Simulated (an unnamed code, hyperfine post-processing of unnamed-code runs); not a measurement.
# Fermi-contact shifts in Li3MnPCO7, part 2 of 2

How far does Mn shift the 7Li, 31P and 13C resonances of Li3MnPCO7 at 298 K?

DFT, r2SCAN, plane-wave PAW, default files, collinear spin, scalar-relativistic.

So far. Step 2 (The ferromagnetic state): Spin density in the ac plane at fractional y = 0.250, with atoms of Mn and P and O and C and Li within 0.2 Å of it.

**3. One ion reversed at a time**

Above the ordering point the moments are not free: their couplings set the Weiss constant, which scales every shift. Reversing one ion measures these couplings, and shows at once how much of each shift that ion sends.

File input.yaml:

```yaml
crystal:
  lattice:
    - [5.0205887811, 0.0, 0.0]
    - [0.0, 6.5808810001, 0.0]
    - [-0.9850640737, 0.0, 8.5813367494]
  atoms:
    - { symbol: Mn, position: [0.2819209944, 0.75, 0.6584288639], spin: -4.2 }
    - { symbol: Mn, position: [0.7180790056, 0.25, 0.3415711361], spin: 4.2 }
    - { symbol: P, position: [0.2401094323, 0.25, 0.592693791] }
    - { symbol: P, position: [0.7598905677, 0.75, 0.407306209] }
    - { symbol: O, position: [0.4132029134, 0.75, 0.9387813054] }
    - { symbol: O, position: [0.9280789333, 0.25, 0.5761175248] }
    - { symbol: O, position: [0.0893162567, 0.75, 0.0976316592] }
    - { symbol: O, position: [0.9106837433, 0.25, 0.9023683408] }
    - { symbol: O, position: [0.0719210667, 0.75, 0.4238824752] }
    - { symbol: O, position: [0.6512664216, 0.9343538589, 0.3076897128] }
    - { symbol: O, position: [0.6512664216, 0.5656461411, 0.3076897128] }
    - { symbol: O, position: [0.3487335784, 0.0656461411, 0.6923102872] }
    - { symbol: O, position: [0.6698590626, 0.75, 0.5708060894] }
    - { symbol: O, position: [0.3487335784, 0.4343538589, 0.6923102872] }
    - { symbol: O, position: [0.0111576928, 0.25, 0.1628863618] }
    - { symbol: O, position: [0.3301409374, 0.25, 0.4291939106] }
    - { symbol: O, position: [0.5867970866, 0.25, 0.0612186946] }
    - { symbol: O, position: [0.9888423072, 0.75, 0.8371136382] }
    - { symbol: C, position: [0.1654441283, 0.75, 0.9596431713] }
    - { symbol: C, position: [0.8345558717, 0.25, 0.0403568287] }
    - { symbol: Li, position: [0.7723885118, 0.4789926326, 0.7318677679] }
    - { symbol: Li, position: [0.2276114882, 0.5210073674, 0.2681322321] }
    - { symbol: Li, position: [0.3049933908, 0.25, 0.8964732391] }
    - { symbol: Li, position: [0.6950066092, 0.75, 0.1035267609] }
    - { symbol: Li, position: [0.2276114882, 0.9789926326, 0.2681322321] }
    - { symbol: Li, position: [0.7723885118, 0.0210073674, 0.7318677679] }
magnetization:
  spin_polarized: true
kpoints:
  mp_grid: { grid: [5, 4, 3] }
scf:
  lower_state_search: "off"
  occupations: { method: fermi_dirac, width: 0.02 }
hamiltonian:
  xc: r2scan
output:
  efg:
    contact_densities: true
    quadrupole_moments_barn: { Mn: 0.33, O: -0.02558, Li: -0.0401 }
  forces: false
```

Command:

```sh
$ dft run input.yaml --threads 4 --pin off --max-ram 16384MiB --backend cpu --events-out ev --progress --plain --runs-dir out
```

Output:

```text
[a pick of lines, long numbers rounded; other set-up, energy and force rows are left out]
[...]
atom   1  Mn V_zz =    +4.338282   η = 0.5956   by run symmetry: allowed   C_q = +34.6167 MHz
[...]
atom   2  Mn V_zz =    +4.338281   η = 0.5956   by run symmetry: allowed   C_q = +34.6167 MHz
[...]
atom   3  P  V_zz =    -0.975472   η = 0.5967   by run symmetry: allowed
[...]
atom   4  P  V_zz =    -0.975472   η = 0.5967   by run symmetry: allowed
[...]
atom   5  O  V_zz =   +11.262271   η = 0.9165   by run symmetry: allowed   C_q = -6.9660 MHz
[...]
atom   6  O  V_zz =    +8.275847   η = 0.0828   by run symmetry: allowed   C_q = -5.1188 MHz
[...]
atom   7  O  V_zz =   +12.203916   η = 0.8844   by run symmetry: allowed   C_q = -7.5484 MHz
[...]
atom   8  O  V_zz =   +12.203919   η = 0.8844   by run symmetry: allowed   C_q = -7.5484 MHz
[...]
atom  16  O  V_zz =    +8.671006   η = 0.0408   by run symmetry: allowed   C_q = -5.3632 MHz
[...]
atom  17  O  V_zz =   +11.262272   η = 0.9165   by run symmetry: allowed   C_q = -6.9660 MHz
[...]
atom  18  O  V_zz =   +11.647528   η = 0.7696   by run symmetry: allowed   C_q = -7.2042 MHz
[...]
atom  19  C  V_zz =    +3.134689   η = 0.1125   by run symmetry: allowed
[...]
atom  20  C  V_zz =    +3.134692   η = 0.1125   by run symmetry: allowed
[...]
atom  21  Li V_zz =    +0.093946   η = 0.4247   by run symmetry: allowed   C_q = -0.0911 MHz
[...]
atom  22  Li V_zz =    +0.093946   η = 0.4247   by run symmetry: allowed   C_q = -0.0911 MHz
[...]
atom  23  Li V_zz =    -0.234130   η = 0.5316   by run symmetry: allowed   C_q = +0.2270 MHz
[...]
atom  24  Li V_zz =    -0.234130   η = 0.5316   by run symmetry: allowed   C_q = +0.2270 MHz
[...]
atom  25  Li V_zz =    +0.093946   η = 0.4247   by run symmetry: allowed   C_q = -0.0911 MHz
[...]
atom  26  Li V_zz =    +0.093946   η = 0.4247   by run symmetry: allowed   C_q = -0.0911 MHz
[...]
```

It took 2.5 min on 4 threads of Arm Neoverse V1, shared host; peak memory 2.4 GiB; 9.8 min of CPU time.

The parallel state has -19041.3331 eV at zero smearing. Each flip reverses one ion with all its periodic images. It gives an energy and, by half the change of the contact field, the share of that set of ions in each shift at 298 K (ppm; atoms of one site can get unlike shares):

```tsv
atom reversed	energy (eV)	change (meV)	Li(1)	Li(2)	P	C	O(1)	O(2)	O(3)
Mn1	-19041.3344	-1.4	-109 / 42	109 / 122	8270 / 8450	7.4 / 554	25 / 12300	193 / 20500	84 / 1160
```

In mean-field theory Θ = ΔE (S + 1) / (6 S k_B): Θ = -4 K. Couplings between an ion and its own images are missing, and in this cell images lie no farther than 1.2 times the shortest distance between magnetic ions, so couplings that may matter are lost and this Θ is not relied on. Θ = 0 is used for the shifts.

**4. Cost against result**

Spin transfer to the ligands hangs on how far the functional delocalises the open shell, so other levels show how much the fields depend on it.

Contact fields (T) with all moments parallel; times on 4 threads of Arm Neoverse V1, shared host. Each level takes the cutoff that its files ask for.

```tsv
level	moment (μB)	time	Li(1)	Li(2)	P	C	O(1)	O(2)
r2SCAN	10.00	1.8 min	-0.0127	0.0439	3.18	0.107	2.34	3.94
PBEsol +U Mn 3 eV	10.00	53 s	0.00215	0.0474	2.90	0.123	1.88	2.88
r2SCAN +U Mn 2 eV	10.00	97 s	-0.0122	0.0385	2.86	0.112	2.11	3.51
```

**5. Scaling to the paramagnet**

The shift is δ = B · g μB (S + 1) / (3 k_B (T − Θ)) with g = 2; at 298 K and Θ = 0 K one tesla gives 5260 ppm. The anisotropy is a sum over point dipoles on the Mn ions, scaled alike; on atoms bound to Mn, spin in their own p shell adds an anisotropy that this leaves out.

```tsv
site	nucleus	δ_iso (ppm)	reduced anisotropy (ppm)	asymmetry
Li(1)	7Li	-67	882	0.62
Li(2)	7Li	231	-891	0.63
P	31P	16700	-1120	1.00
C	13C	561	2560	0.09
O(1)	17O	12300	3680	0.00
O(2)	17O	20700	3600	0.29
O(3)	17O	1240	832	0.29
O(4)	17O	22500	4880	0.03
O(5)	17O	25700	5240	0.17
O(6)	17O	14800	3990	0.29
```

The reduced anisotropy is δ_zz − δ_iso, with zz the principal value farthest from δ_iso. The Weiss constant adds its own doubt: exchange couplings from semilocal functionals can miss even their sign, and a Θ lower by 100 K would lower every shift by 25 %.

7Li MAS at 4.7 T (77.8 MHz), 30 kHz, 298 K; contact and dipolar shift alone, no orbital or quadrupolar part; lines under 1.5 % of the strongest are left out. Lines of the NMR spectrum (strongest = 100):

```tsv
position (ppm)	label	intensity
-1223.9	Li(1) -3	2.1
-926.2	Li(2) -3	1.7
-838.2	Li(1) -2	11
-540.5	Li(2) -2	9.0
-452.5	Li(1) -1	61
-154.8	Li(2) -1	21
-66.8	Li(1) centre	100
231.0	Li(2) centre	49
318.9	Li(1) +1	41
616.7	Li(2) +1	31
704.6	Li(1) +2	18
1002.4	Li(2) +2	5.5
1090.4	Li(1) +3	3.4
```

31P MAS at 4.7 T (81.1 MHz), 30 kHz, 298 K; contact and dipolar shift alone, no orbital or quadrupolar part; lines under 1.5 % of the strongest are left out. Lines of the NMR spectrum (strongest = 100):

```tsv
position (ppm)	label	intensity
15242.1	P -4	3.7
15612.0	P -3	18
15982.0	P -2	46
16352.0	P -1	100
16722.0	P centre	89
17092.0	P +1	100
17462.0	P +2	46
17832.0	P +3	17
18202.0	P +4	3.6
```

**6. Outcome**

```
spin of Mn                                   : 2.50
Weiss constant, mean field (rough, not used) : -4 K
7Li contact shift at 298 K, Θ = 0 K          : -67, 231 ppm
31P contact shift at 298 K, Θ = 0 K          : 16700 ppm
13C contact shift at 298 K, Θ = 0 K          : 561 ppm
17O contact shift at 298 K, Θ = 0 K          : 12300, 20700, 1240, 22500, 25700, 14800 ppm
```

**Reading.** At 298 K the Mn moments shift 7Li on Li(1) by -67 ppm, 7Li on Li(2) by 231 ppm, 31P on P by 16700 ppm, 13C on C by 561 ppm, 17O on O(1) by 12300 ppm and 17O on O(2) by 20700 ppm, scaled with a pure Curie law. No measured Weiss constant is at hand, and the one from single flips is too rough to scale with, so the shifts are given for a pure Curie law; each 30 K of Θ would move them by about 10 %. Over the levels shown that keep the moment, the field at Li(1) runs from -0.0127 T (r2SCAN) to 0.00215 T (PBEsol +U Mn 3 eV); among the sites in the table it changes sign at Li(1). On Li(1) the levels differ even in sign, so neither size nor sign of that shift is settled. 1 further run of this session (trial settings, or flips that did not finish) is not shown. The shift of Li(1) is negative: the spin density at the nucleus is opposite to the Mn moments, the mark of spin polarisation outweighing delocalisation. All this holds only well above the ordering temperature and the strongest exchange, neither of which is computed. The orbital (chemical) shift and the pseudocontact shift from g anisotropy are not included. For anions bound to the magnetic ion the point-dipole anisotropy lacks the spin in their own p orbitals, and their lines are broad and relax fast. The dipole sum is for a spherical crystallite; bulk susceptibility, which broadens real lines, and quadrupolar couplings are left out.

[Logs are printed without paths, hosts, clocks, repeated set-up lines and the standing remarks that a program may print on its own settings, such as how far it seeks lower states.]

[Hosts, paths, dates, database ids (printed as entryN), source tags and the programs' standing remarks are cut or masked in the printed files.]
